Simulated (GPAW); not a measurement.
# IrO2: optical spectrum from first principles

Aim: the dielectric function of IrO2, and the optical constants that follow from it. The cell comes from an older database entry, whose edges can differ from later determinations, mostly by under a per cent.

Calculated with GPAW 26.7.0; DFT, LDA, plane-wave PAW (GPAW data sets), scalar-relativistic, RPA, optical limit.

### 1. Set-up

Symmetry: P4_2/mnm, No. 136, tetragonal system. Conventional cell: a = 4.505 Å, b = 4.505 Å, c = 3.159 Å, α = 90.00°, β = 90.00°, γ = 90.00°. Ir has 6 O at 1.96 to 2.00 Å nearest. Nearest to O lie 3 Ir at 1.96 to 2.00 Å. Farther neighbours and most contacts between anions are not listed.

### 2. Ground state

First the ground state: is it a metal or has it a gap?

This step: DFT, LDA, plane-wave PAW (GPAW data sets), scalar-relativistic, ground state (GPAW 26.7.0).

gs.py

```python
from ase import Atoms
from ase.dft.bandgap import bandgap
from gpaw import GPAW, PW, FermiDirac

atoms = Atoms(['Ir', 'Ir', 'O', 'O', 'O', 'O'],
              cell=[[4.505100000000, 0.000000000000, 0.000000000000],
                    [0.000000000000, 4.505100000000, 0.000000000000],
                    [0.000000000000, 0.000000000000, 3.158600000000]],
              scaled_positions=[[0.500000000000, 0.500000000000, 0.500000000000],
                                [0.000000000000, 0.000000000000, 0.000000000000],
                                [0.807700000000, 0.192300000000, 0.500000000000],
                                [0.692300000000, 0.692300000000, 0.000000000000],
                                [0.192300000000, 0.807700000000, 0.500000000000],
                                [0.307700000000, 0.307700000000, 0.000000000000]],
              pbc=[True, True, True])
atoms.calc = GPAW(mode=PW(400), xc='LDA', kpts={'size': (5, 5, 7), 'gamma': True},
                  occupations=FermiDirac(0.05), maxiter=150, txt='gs.txt')
print('energy (eV)', atoms.get_potential_energy())
print('Fermi level (eV)', atoms.calc.get_fermi_level())
print('valence electrons', atoms.calc.get_number_of_electrons())
print('gap (eV)', bandgap(atoms.calc, output=None)[0])
print('direct gap (eV)', bandgap(atoms.calc, direct=True, output=None)[0])
atoms.calc.write('gs.gpw')
```

Command:

```sh
OMP_NUM_THREADS=1 python gs.py
```

Numbers of over 12 decimals in the logs are rounded to 6 here.

The log of the run:

```text
__  _  _
 | _ |_)|_||  |
 |__||  | ||/\| - 26.7.0

Versions:
  Python: 3.12.14
  ASE:    3.29.0
  Numpy:  2.5.5
  Scipy:  1.18.1
  Libxc:  7.0.0

Input parameters:
  mode=PW(ecut=400.0),
  kpts=MonkhorstPack(size=(5, 5, 7), gamma=True),
  maxiter=150,
  occupations=Occupations(name='fermi-dirac', width=0.05, fixmagmom=False),
  xc=XC(name='LDA')

Diagonalizing LCAO Hamiltonian
Converting LCAO to pw mode
    .----------.
   /|          |
  / |          |
 *  | O Ir     |
 |  .-----O----.
 | /       O  /
 |/  O       /
 Ir---------*

Atoms  # Å, Bohr magnetons
|   | symbol |        x |        y |        z |    initial magnetic moments |
| 0 |     Ir | 2.252550 | 2.252550 | 1.579300 | ( 0.0000,  0.0000,  0.0000) |
| 1 |     Ir | 0.000000 | 0.000000 | 0.000000 | ( 0.0000,  0.0000,  0.0000) |
| 2 |      O | 3.638769 | 0.866331 | 1.579300 | ( 0.0000,  0.0000,  0.0000) |
| 3 |      O | 3.118881 | 3.118881 | 0.000000 | ( 0.0000,  0.0000,  0.0000) |
| 4 |      O | 0.866331 | 3.638769 | 1.579300 | ( 0.0000,  0.0000,  0.0000) |
| 5 |      O | 1.386219 | 1.386219 | 0.000000 | ( 0.0000,  0.0000,  0.0000) |

Unit cell  # Å
| periodic |        x |        y |        z |  lengths |    angles |
|      yes | 4.505100 | 0.000000 | 0.000000 | 4.505100 | 90.000000 |
|      yes | 0.000000 | 4.505100 | 0.000000 | 4.505100 | 90.000000 |
|      yes | 0.000000 | 0.000000 | 3.158600 | 3.158600 | 90.000000 |

Number of symmetries: 8
Symmetry operations  # r_c * U_cc + t_c -> r_c
|   | kind |            matrix            |
| 0 |  E   |  1, 0, 0,  0, 1, 0,  0, 0, 1 |
| 1 |  σ   |  1, 0, 0,  0, 1, 0,  0, 0,-1 |
| 2 |  σ   |  0, 1, 0,  1, 0, 0,  0, 0, 1 |
| 3 |  C2  |  0, 1, 0,  1, 0, 0,  0, 0,-1 |
| 4 |  σ   |  0,-1, 0, -1, 0, 0,  0, 0, 1 |
| 5 |  C2  |  0,-1, 0, -1, 0, 0,  0, 0,-1 |
| 6 |  C2  | -1, 0, 0,  0,-1, 0,  0, 0, 1 |
| 7 |  i   | -1, 0, 0,  0,-1, 0,  0, 0,-1 |

BZ-sampling:
  Number of BZ points: 175
  Number of IBZ points: 36

  Monkhorst-Pack size: [5, 5, 7]
  Monkhorst-Pack shift: [0, 0, 0]

K-points  # in reciprocal-cell coordinates
|     |                                coordinates |     weight |
|   0 | (  0.00000000,   0.00000000,   0.00000000) | 0.00571429 |
|   1 | (  0.00000000,   0.00000000,   0.14285714) | 0.01142857 |
|   2 | (  0.00000000,   0.00000000,   0.28571429) | 0.01142857 |
|   3 | (  0.00000000,   0.00000000,   0.42857143) | 0.01142857 |
|   4 | (  0.20000000,  -0.20000000,   0.00000000) | 0.01142857 |
|   5 | (  0.20000000,  -0.20000000,   0.14285714) | 0.02285714 |
|   6 | (  0.20000000,  -0.20000000,   0.28571429) | 0.02285714 |
|   7 | (  0.20000000,  -0.20000000,   0.42857143) | 0.02285714 |
|   8 | (  0.20000000,   0.00000000,   0.00000000) | 0.02285714 |
|   9 | (  0.20000000,   0.00000000,   0.14285714) | 0.04571429 |
| ... |                                            |            |
|  35 | (  0.40000000,   0.40000000,   0.42857143) | 0.02285714 |

Plane wave coefficients: 1182
Cutoff: 400.0 eV

Spin-components: 1 (collinear spins)
Bands:           37
Projectors:      32
Spin-degeneracy: 2
Datatype:        complex128

Parallelization:
  kpt:    1
  domain: 1
  band:   1

Density:
  Valence electrons: 54.0
  Components: 1
  Grid points: [21 21 15]
  Charge: 0.0  # |e|

Potential:
  Grid points: [21 21 15]

species:
  Ir:
    name:    Iridium
    id:
    Z:       77.0
    valence: 15
    core:    62
    charge:  0.0  # [|e|]
    compensation charges:
      type: gauss
      rc: 0.40  # [Å]
      lmax: 2
    cutoffs:
      filter: 2.40  # [Å]
      core: 2.36  # [Å]
    projectors
    | kind |    occ | energy [eV] | rcut [Å] |
    |   6s |  2.000 |      -6.559 |    1.296 |
    |   5p |  6.000 |     -54.966 |    1.328 |
    |   6p |  0.000 |      -1.355 |    1.328 |
    |   5d |  7.000 |      -7.377 |    1.286 |
    |    s |        |      20.652 |    1.296 |
    |    d |        |      19.835 |    1.286 |

    Using partial waves for Ir as LCAO basis

  O:
    name:    Oxygen
    id:
    Z:       8.0
    valence: 6
    core:    2
    charge:  0.0  # [|e|]
    compensation charges:
      type: gauss
      rc: 0.21  # [Å]
      lmax: 2
    cutoffs:
      filter: 1.17  # [Å]
      core: 0.83  # [Å]
    projectors
    | kind |    occ | energy [eV] | rcut [Å] |
    |   2s |  2.000 |     -23.752 |    0.688 |
    |   2p |  4.000 |      -9.195 |    0.598 |
    |    s |        |       3.459 |    0.688 |
    |    p |        |      18.016 |    0.598 |
    |    d |        |       0.000 |    0.619 |

    Using partial waves for O as LCAO basis

Reference energy: -976536.108197  # eV

eigensolver:
  PPCG
  Converge bands: occupied
  niter=2

density mixing:
  MSR1-Mixer
  Pratt-step length: 0.05
  Maximum mixing coefficient: 0.75
  Old densities: 10
  SVD Regularization: 0.005
  Good broyden scale: 1.0
  Trust region scale: 1.0
  Backstep threshold: 4.0
  History deletion threshold: 6.0
  Fourier metric: weight=20.0, sigma=0.015

occupation numbers:
  Fermi-Dirac:
    width: 0.0500  # eV

poisson solver:
  ecut: 3200.0  # eV

xc functional:
  name: None

convergence criteria:
- Maximum [total energy] change in last 3 cyles: 0.0005 eV / valence electron
- Maximum integral of absolute [dens]ity change: 0.0001 electrons / valence electron
- Maximum integral of absolute [eigenst]ate change: 4e-08 eV^2 / valence electron
maximum number of iterations: 150

SCF iterations
|iter     |      energy | eigst |  dens |
|iter:   1||  -46.275936 | +0.04 |       |
|iter:   2||  -45.501099 | -1.90 | -1.08 |
|iter:   3||  -43.763916 | -1.16 | -1.14 |
|iter:   4||  -43.669824 | -2.63 | -1.61 |
|iter:   5||  -43.643979 | -2.93 | -1.84 |
|iter:   6||  -43.626081 | -3.42 | -2.23 |
|iter:   7||  -43.625932c| -4.70 | -2.97 |
|iter:   8||  -43.625953c| -5.42 | -3.38 |
|iter:   9||  -43.625937c| -5.84 | -3.50 |
|iter:  10||  -43.625940c| -6.75 | -3.88 |
|iter:  11||  -43.625940c| -7.49c| -4.95c|

Converged in 11 steps
SCF loop duration: 30.484 s (2.771 s/step)
Energy contributions relative to reference atoms: (reference = -976536.108197)

Energy contributions:
  Kinetic:          -5.192775
  Coulomb:           9.470956
  Zero:             -1.417439
  External:          0.000000
  Xc:              -46.469983
  Entropy:          -0.033399
  Spinorbit:         0.000000
  ----------------------------
  Free energy:     -43.642639
  Extrapolated:    -43.625940

dipole moment: (-16.424313, -16.424313, -29.370316)  # |e|*Ang

Fermi level: 8.618
Eigenvalues  # (at kpt = [0.000, 0.000, 0.000])
| band index |      eig [eV] | occ [0-2] |
|          0 |       -41.909 |     2.000 |
|        ... |               |           |
|         19 |         5.610 |     2.000 |
|         20 |         5.610 |     2.000 |
|         21 |         5.955 |     2.000 |
|         22 |         6.138 |     2.000 |
|         23 |         6.138 |     2.000 |
|         24 |         6.193 |     2.000 |
|         25 |         6.284 |     2.000 |
|         26 |         6.344 |     2.000 |
|         27 |         9.268 |     0.000 |
|         28 |         9.885 |     0.000 |
|         29 |        12.491 |     0.000 |
|         30 |        12.718 |     0.000 |
|         31 |        12.721 |     0.000 |
|         32 |        14.267 |     0.000 |
|         33 |        16.725 |     0.000 |
|         34 |        16.727 |     0.000 |
|        ... |               |           |
|         36 |        25.020 |     0.000 |

No gap
No difference between direct/indirect transitions

--- standard output ---
energy (eV) -43.625940
Fermi level (eV) 8.618232
valence electrons 54.0
gap (eV) 0.0
direct gap (eV) 0.0
```

Wall time 33 s (1 thread of Arm Neoverse V1, shared host); peak memory 0.18 GiB.

This run has no spin polarisation, although Ir can carry a moment.

This step gave:

| Property | Result |
| --- | --- |
| energy | -43.63 eV |
| Fermi energy | 8.618 eV |
| electrons | 54 |

There are states at the Fermi level within the smearing, so the occupations stay smeared and the carriers get a Drude term.

### 3. Bands for the response

At the fixed density, many empty bands are solved on the mesh of the response, since the spectrum sums over them.

This step: DFT, LDA, plane-wave PAW (GPAW data sets), scalar-relativistic, bands at fixed density (GPAW 26.7.0).

nscf.py

```python
from ase.dft.bandgap import bandgap
from gpaw import GPAW, FermiDirac

calc = GPAW('gs.gpw').fixed_density(kpts={'size': (8, 8, 12), 'gamma': True}, nbands=56, convergence={'bands': 50},
                                    occupations=FermiDirac(0.05), txt='nscf.txt')
print('gap (eV)', bandgap(calc, output=None)[0])
print('direct gap (eV)', bandgap(calc, direct=True, output=None)[0])
print('top band over the Fermi level (eV)', min(calc.get_eigenvalues(kpt=k)[49] for k in range(len(calc.get_ibz_k_points()))) - calc.get_fermi_level())
calc.write('full.gpw', mode='all')
```

Command:

```sh
OMP_NUM_THREADS=1 python nscf.py
```

The log of the run:

```text
Diagonalizing LCAO Hamiltonian
Converting LCAO to pw mode
convergence criteria:
- Maximum integral of absolute [eigenst]ate change: 4e-08 eV^2 / valence electron
maximum number of iterations: 150

SCF iterations
|iter     |      energy | eigst |  dens |
|iter:   1||             | +2.52 |       |
|iter:   2||             | +1.42 |       |
|iter:   3||             | +0.24 |       |
|iter:   4||             | -0.84 |       |
|iter:   5||             | -1.82 |       |
|iter:   6||             | -2.78 |       |
|iter:   7||             | -3.67 |       |
|iter:   8||             | -4.51 |       |
|iter:   9||             | -5.25 |       |
|iter:  10||             | -6.03 |       |
|iter:  11||             | -6.68 |       |
|iter:  12||             | -7.28 |       |
|iter:  13||             | -7.85c|       |
SCF steps: 13
  __  _  _
 | _ |_)|_||  |
 |__||  | ||/\| - 26.7.0

Versions:
  Python: 3.12.14
  ASE:    3.29.0
  Numpy:  2.5.5
  Scipy:  1.18.1
  Libxc:  7.0.0

Input parameters:
  mode=PW(ecut=400.0),
  convergence={'bands': 50},
  gpts=array([21, 21, 15]),
  kpts=MonkhorstPack(size=(8, 8, 12), gamma=True),
  maxiter=150,
  nbands=56,
  occupations=Occupations(name='fermi-dirac', width=0.05, fixmagmom=False),
  parallel={},
  xc=XC(name='LDA')

--- standard output ---
gap (eV) 0.0
direct gap (eV) 0.0
top band over the Fermi level (eV) 22.150282
```

Run time: 3.4 min. Hardware: 1 thread; peak memory 0.37 GiB.

(Continued in part 2 of 2.)

[Machine, clock and banner lines and Python warnings are left out of the logs.]

[Logs are printed without paths, hosts, clocks, repeated set-up lines and the standing remarks that a program may print on its own settings, such as how far it seeks lower states.]

[Hosts, paths, dates, database ids (printed as entryN), source tags and the programs' standing remarks are cut or masked in the printed files.]
